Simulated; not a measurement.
# CaMg3Si4O12 (C2): Ca_Mg (site 2), q = 0, part 2 of 2

Wanted: the geometry of Ca_Mg (site 2) at charge 0 in CaMg3Si4O12 (C2), and the states that it brings. We take a cell of 80 host atoms with 1 Mg taken out and 1 Ca put in.

Plane-wave PAW DFT, PBEsol; relaxation and single points of a defect supercell.

So far: Starting point; Relaxation, PBEsol.

## (3) Levels and charges at this geometry

Level of this step: plane-wave PAW DFT, PBEsol; single point of a neutral defect supercell on the structure relaxed with PBEsol.

The relaxed structure is kept and the sampling changed to a 2×2×2 shifted mesh. This run also reports how far each state near the gap is spread.

The sampling is now a 2×2×2 shifted mesh.

q0.point/input.yaml

```yaml
crystal:
  checkpoint: "../q0.relax.run"
  host: checkpoint
basis:
  ecutwfc: 420
  xc_grid: 2
hamiltonian:
  xc: pbesol
kpoints:
  mp_grid: { grid: [2, 2, 2], shift: [0.5, 0.5, 0.5] }
scf:
  occupations: { method: fermi_dirac, width: 0.01 }
  max_iter: 80
output:
  forces: true
  eigenvalues: true
  charged_corrections:
    epsilon: [[2.95, 0.0, 0.03], [0.0, 2.96, 0.0], [0.03, 0.0, 3.03]]
    static_epsilon: [[8.32, 0.0, -0.49], [0.0, 8.02, 0.0], [-0.49, 0.0, 7.21]]
    defect_position: [0.372296, 0.627704, 0.372296]
  eigenstates: { localisation: true }
  populations: true
  band_densities: [{ bands: [v1, v1] }, { bands: [c1, c1] }]
  write_density: true
  write_potential: true
  volumetric_format: npy
checkpoint:
  read: "../q0.relax.run"
  write: "../q0.point.run"
  compress: false
  write_wavefunctions: false
  write_every: 100000
```

Run with:

```sh
$ dft run input.yaml --threads 4 --pin off --max-ram 7536MiB --backend cpu --events-out ev --progress --plain --runs-dir out
```

Numbers of over 12 decimals in the logs are rounded to 6 here.

Output:

```text
[...]
crystal.checkpoint: the structure is that of <dir>, a `relax` run, at its step 6: its result, under pbesol at a charge of 0 e; 80 atoms read, 0 with a starting moment; crystal.structure_sha256 for this input is
[...]
Crystal: 80 atoms, lattice volume = 867.851 Å³
Basis set: ecut = 420 eV, 16945 PW (Γ), exchange–correlation on 144×144×180 points (8 copies of the dense FFT grid, shifted against one another)
Bands: 336, of which v1, the nominal top of the filled ones, is band 256 counted from 1 (255 counted from 0)
Symmetry: 1 space group operations
[...]
k-points: 4 of 8 (time reversal used)
[...]
Stability of the state it starts from, as read at its close in the unpolarized treatment: not read negative (Ritz values of 1 − χ₀K, real part plus size of imaginary part, from 1.0 to 1.2, by its mixing steps under no symmetry)
[...]
iter 1 solved again at ethr=3.41e-7 eV; its pass at ethr=3.10e-3 eV (dr2=1.75e-3 eV) is discarded
[...]
SCF iter   5: F=-66978.631969 eV  HF=-66978.631969 eV  |F-HF|=1.45e-8  |Δ(HF+E_count)|=   7.90e-8  Δρ=2.92e-6  dr2=5.80e-8  ethr=1.95e-11  ⟨swp⟩=13.8  Hψ=9413  notcnv=0
SCF 1 converged in 5 iterations: F = -66978.631969 eV  dr2 = 5.80e-8
[...]
SCF converged after 5 iterations
Free energy (F): -66978.631969 eV
[...]
Internal energy: -66978.631969 eV  (E = F + TS)
E sigma→0 (E₀):  -66978.631969 eV
Fermi energy:    8.431572 eV
[...]
--- Forces (eV/Å), atoms counted from 1 ---
  atom   1  Ca     0.00201951     0.00816953     0.00093700
  atom   2  Ca     0.00487692     0.00250149     0.00386773
  [... 3 atoms left out ...]
  atom   6  Mg    -0.00249802     0.00082262     0.00071084
  [... 6 atoms left out ...]
  atom  13  Ca     0.00021179     0.00103400    -0.00300756
  [... 29 atoms left out ...]
  atom  43  O     -0.00045215    -0.00238863     0.00235399
  [... 2 atoms left out ...]
  atom  46  O      0.00234815     0.00042329     0.00089563
  [... 3 atoms left out ...]
  atom  50  O      0.00074550     0.00271666     0.00601926
  [... 4 atoms left out ...]
  atom  55  O      0.00013934     0.00604780    -0.00010548
  [... 9 atoms left out ...]
  atom  65  O      0.00064058     0.00585606    -0.00145357
  [... 3 atoms left out ...]
  atom  69  O     -0.00608797     0.00403125     0.00007747
  [... 3 atoms left out ...]
  atom  73  O     -0.00364493    -0.00243871     0.00151369
  [... 3 atoms left out ...]
  atom  77  O      0.00591525    -0.00233512     0.00170606
  [... 3 atoms left out ...]
  max |Σ_I F_I| component: 1.54e-4 eV/Å
--- Band table (eV) ---
[...]
[... further k-points left out ...]
--- Löwdin populations: 80 sites ---
  site symbol       q [e]
     0     Ca      8.2387
     1     Ca      8.2409
  [... 3 atoms left out ...]
     5     Mg      8.4012
  [... 6 atoms left out ...]
    12     Ca      8.2417
  [... 29 atoms left out ...]
    42      O      7.0430
  [... 2 atoms left out ...]
    45      O      7.0429
  [... 3 atoms left out ...]
    49      O      6.9973
  [... 4 atoms left out ...]
    54      O      6.9974
  [... 9 atoms left out ...]
    64      O      6.8333
  [... 3 atoms left out ...]
    68      O      6.8332
  [... 3 atoms left out ...]
    72      O      6.8348
  [... 3 atoms left out ...]
    76      O      6.8348
  [... 3 atoms left out ...]
  spilling = 0.011792 (of n_electrons = 512.000000)
--- Band densities, each state counted as filled ---
  window                                       electrons  max residual (eV)  cut levels
  bands: [v1, v1]                               2.000000             2.0e-9           0
  bands: [c1, c1]                               2.000000             1.4e-4           0
```

It took 1.7 min on 4 threads of Arm Neoverse V1, shared host; peak memory 4.9 GiB; 6.6 min of CPU time.

Under PBEsol at a 2×2×2 shifted mesh the largest force component on this structure is 0.01 eV/Å.

From eigenstates.tsv, first k-point; energies on the run's zero. The participation number counts the atoms that a state is spread over, of 80; bands count from 0.

```csv
spin,band,energy (eV),occupation,participation,largest share on,share
both,250,5.601,2.00,21.6,O59,0.11
both,251,5.638,2.00,29.0,O59,0.08
both,252,5.696,2.00,17.4,O57,0.11
both,253,5.716,2.00,15.2,O55,0.13
both,254,5.761,2.00,13.6,O64,0.16
both,255,5.788,2.00,15.1,O50,0.12
both,256,11.051,0.00,61.5,Mg16,0.04
both,257,12.257,0.00,23.2,Mg16,0.16
both,258,12.486,0.00,20.4,Mg15,0.16
both,259,12.771,0.00,37.6,Ca13,0.07
both,260,12.807,0.00,29.1,Ca13,0.14
```

Under PBEsol at the first k-point of a 2×2×2 shifted mesh, the highest filled state is spread over 15 of 80 atoms, and the lowest empty one, 5.26 eV above it, is spread over 62 of 80 atoms.

Valence electrons by atom (Löwdin), nearest atoms first, with the excess over far atoms of the same element, which can also hold differences between inequivalent host sites (the log counts sites from 0):

```csv
atom,distance from the centre (Å),electrons,excess
Ca13,0.39,8.242,0.001
O46,2.03,7.043,0.066
O43,2.03,7.043,0.066
O55,2.27,6.997,0.020
O50,2.27,6.997,0.020
O73,2.84,6.835,-0.142
O77,2.84,6.835,-0.142
O69,2.95,6.833,-0.144
```

Smooth density of the highest filled band in the ac plane at fractional y = 0.628, through the centre, with atoms of Ca and Mg and Si and O within 0.45 Å of it.

Values in units of 1e-3 Å⁻³, 13 rows by 16 columns, each cell a mean:
```
0.4 2.3 0.7 0.1 0.0 0.1 0.2 0.1 0.1 1.0 3.6 1.6 0.2 0.1 0.3 0.2
0.1 0.1 0.1 0.1 0.0 0.1 0.1 0.0 0.0 0.0 0.1 0.1 0.1 0.1 0.5 0.4
0.1 0.3 1.2 1.9 0.4 0.0 0.0 0.0 0.2 0.5 0.2 0.1 0.4 1.1 0.5 0.1
0.1 0.1 1.9 2.6 0.6 0.1 0.0 0.0 0.0 0.1 0.1 0.1 0.6 4.2 3.6 1.2
0.3 0.1 0.1 0.2 0.3 0.1 0.0 0.0 0.2 0.4 0.3 0.1 0.1 0.2 0.2 0.9
0.5 0.3 0.0 0.1 0.5 1.0 0.4 0.1 0.1 0.3 0.3 0.1 0.1 0.2 0.1 0.2
1.6 3.2 0.7 0.1 0.2 1.4 1.5 0.4 0.3 2.9 7.6 1.9 0.1 0.1 0.1 0.4
0.5 0.3 0.2 0.2 0.3 0.3 0.1 0.1 0.1 0.5 2.9 1.5 0.2 0.1 1.4 1.4
0.2 0.3 0.4 0.2 0.4 0.9 0.4 0.2 0.3 0.7 0.4 0.0 0.1 0.3 0.4 0.6
0.0 0.3 2.5 2.0 0.5 0.2 0.1 0.1 0.5 1.5 1.1 0.2 1.2 7.3 5.9 0.4
0.2 0.1 0.3 0.4 0.3 0.2 0.0 0.1 0.0 0.1 0.1 0.1 0.2 2.6 3.8 1.3
0.2 0.1 0.3 0.3 0.1 0.1 0.0 0.0 0.0 0.0 0.0 0.1 0.3 0.2 0.1 0.5
0.9 0.9 0.1 0.0 0.1 0.4 0.4 0.1 0.1 0.7 0.9 0.2 0.1 0.1 0.1 0.7
```
Columns run along a (10.3 Å), rows up along c (13.2 Å). Atoms in or near the plane, at fractional coordinates: Ca at (0.90, 0.40), Ca at (0.90, 0.90), Ca at (0.35, 0.35), Mg at (0.37, 0.87), Si at (0.30, 0.11), Si at (0.30, 0.60), O at (0.06, 0.46), O at (0.06, 0.96).

Smooth density of the lowest empty band in the ac plane at fractional y = 0.628, through the centre, with atoms of Ca and Mg and Si and O within 0.45 Å of it.

Values in units of 1e-2 Å⁻³, 13 rows by 16 columns, each cell a mean:
```
0.1 0.4 0.2 1.0 1.1 0.3 0.1 0.1 0.2 0.1 0.1 0.1 0.2 0.4 0.3 0.1
0.0 0.1 0.2 0.9 1.7 1.0 0.6 0.2 0.1 0.1 0.1 0.1 0.0 0.1 0.4 0.3
0.3 0.1 0.1 0.3 0.9 1.7 1.4 0.7 0.1 0.2 0.1 0.2 0.1 0.0 0.0 0.2
0.3 0.3 0.1 0.4 0.1 0.6 0.8 0.8 0.4 0.2 0.1 0.2 0.2 0.1 0.6 0.1
0.4 0.5 0.4 0.3 0.1 0.3 0.2 0.1 0.3 0.4 0.4 0.3 0.2 0.2 0.1 0.1
0.2 0.3 0.3 0.2 0.1 0.1 0.1 0.1 0.1 0.2 0.3 0.4 0.3 0.3 0.3 0.1
0.3 0.3 0.1 0.2 0.1 0.1 0.0 0.1 0.1 0.0 0.1 0.1 0.3 0.4 0.2 0.1
0.0 0.0 0.1 0.1 0.1 0.1 0.0 0.0 0.1 0.1 0.1 0.0 0.0 0.1 0.2 0.1
0.1 0.1 0.1 0.1 0.1 0.2 0.1 0.0 0.0 0.1 0.1 0.1 0.1 0.0 0.2 0.1
0.3 0.2 0.1 0.3 0.1 0.1 0.2 0.2 0.1 0.1 0.0 0.1 0.1 0.1 0.2 0.1
0.3 0.4 0.2 0.2 0.1 0.3 0.2 0.1 0.2 0.3 0.2 0.2 0.2 0.1 0.4 0.1
0.4 0.5 0.5 0.4 0.1 0.2 0.2 0.1 0.1 0.3 0.4 0.4 0.3 0.3 0.4 0.2
0.3 0.3 0.4 0.5 0.2 0.4 0.2 0.1 0.1 0.1 0.1 0.3 0.4 0.4 0.4 0.2
```
Columns run along a (10.3 Å), rows up along c (13.2 Å). Atoms in or near the plane, at fractional coordinates: Ca at (0.90, 0.40), Ca at (0.90, 0.90), Ca at (0.35, 0.35), Mg at (0.37, 0.87), Si at (0.30, 0.11), Si at (0.30, 0.60), O at (0.06, 0.46), O at (0.06, 0.96).

Valence density in the ac plane at fractional y = 0.628, through the centre, with atoms of Ca and Mg and Si and O within 0.45 Å of it. It is the smooth field of the valence electrons, not physical close to the nuclei.

Ten steps, logarithmic in the rise over the least value, from '_' (0 e/Å³) to '@' (17 e/Å³), each cell a mean:
```
==****==..________..::--::..____..::====--::....::::....::
..::--::..______..==++--..________..--====--..::==****==::
..______________..##@@@@++..__....__..::::::....==**####++
::____....________--%%@@##::::::--::..__________::==****++
..__..::--==::..______::::....--====--..______......::::::
______::==**++--..____________..--==--::..____::--==--::..
______..::==++==--..______________......______..--++++==::
..________::----::....__________________________::==++==--
..__________..............____________________....::::--::
::..________..::::----::..____________________..........::
==--::________..--====--::________________________....::--
++**++--..______::--++==--..____....::::..____________..--
==****==::______....::--::..____..::====--::....::::....::
..::----..____::--==--::..________..--====--..::++****==::
..____________--++####++::____........::::::..::==####**==
::______....__..==**####++::..::--::..__________::==****++
..____..--==--::..--++++==::..--====--::______....::::::::
______..--++++==::........____..------::..____::--==--::..
________::==++==--..______________......______..--++**==::
..________..::----::....________________________::==++==--
..__________..............______________________..::::--::
::..________..::::----::..____________________..........::
==--::________..--==++==::__________________________..::--
++**==::________::==++++--..____..::::::..____________..--
```
Columns run along a (10.3 Å), rows up along c (13.2 Å). Atoms in or near the plane, at fractional coordinates: Ca at (0.90, 0.40), Ca at (0.90, 0.90), Ca at (0.35, 0.35), Mg at (0.37, 0.87), Si at (0.30, 0.11), Si at (0.30, 0.60), O at (0.06, 0.46), O at (0.06, 0.96).

From the caveats of place-levels on the PBEsol run of this state at a 2×2×2 shifted mesh, each cut to its opening words:

- charge 0: its displacements don't fall off away from the defect: farther atoms stand 0.029 Å off the host's places

## (4) Summary of results

| Property | Result |
| --- | --- |
| charge | 0 |
| total moment | none, the run has no spin polarisation |
| energy gained in the first finished relaxation of this state as set up | 3.68 eV, from the randomly displaced start |
| largest displacement from the ideal sites | 0.39 Å |
| neighbours of Ca13 | O 2.31, O 2.31, O 2.33, O 2.33, O 2.53, O 2.53 Å |
| move of Ca13 off its site | 0.39 Å |
| highest filled state at the first k-point | spread over 15 of 80 atoms |
| lowest empty state at the first k-point | 5.26 eV above it, spread over 62 of 80 atoms |

**Reading.** At charge 0 the cell relaxes by 3.68 eV from its start (a figure that depends in part on that start) in its first finished relaxation; after the last one (PBEsol) atoms stand up to 0.39 Å from the ideal sites; at the first k-point the highest filled state is spread over 15 of 80 atoms and the lowest empty one lies 5.26 eV above it. place-levels (PBEsol) holds charge 0 at 0 μB, and puts (+1/0) at 0.00 eV (with band filling) and (0/−1) at 4.85 eV (with band filling) above the valence top, with a gap of 4.79 eV. The energy fell by 3.679 eV from the randomly displaced start; against the sites as typed, Ca13 ends farthest off, by 0.39 Å, once the mean shift is taken out. Limits: PBEsol makes the gap too small and tends to spread out bound carriers.

[Logs are printed without paths, hosts, clocks, repeated set-up lines and the standing remarks that a program may print on its own settings, such as how far it seeks lower states.]

[Hosts, paths, dates, database ids (printed as entryN), source tags and the programs' standing remarks are cut or masked in the printed files.]

[A defect's name tells the site on which it was built; relaxed atoms can leave that site.]

[For some hosts the program warned that the k-mesh of the response run may be too coarse for force constants and the static dielectric constant; such warnings are not shown here.]
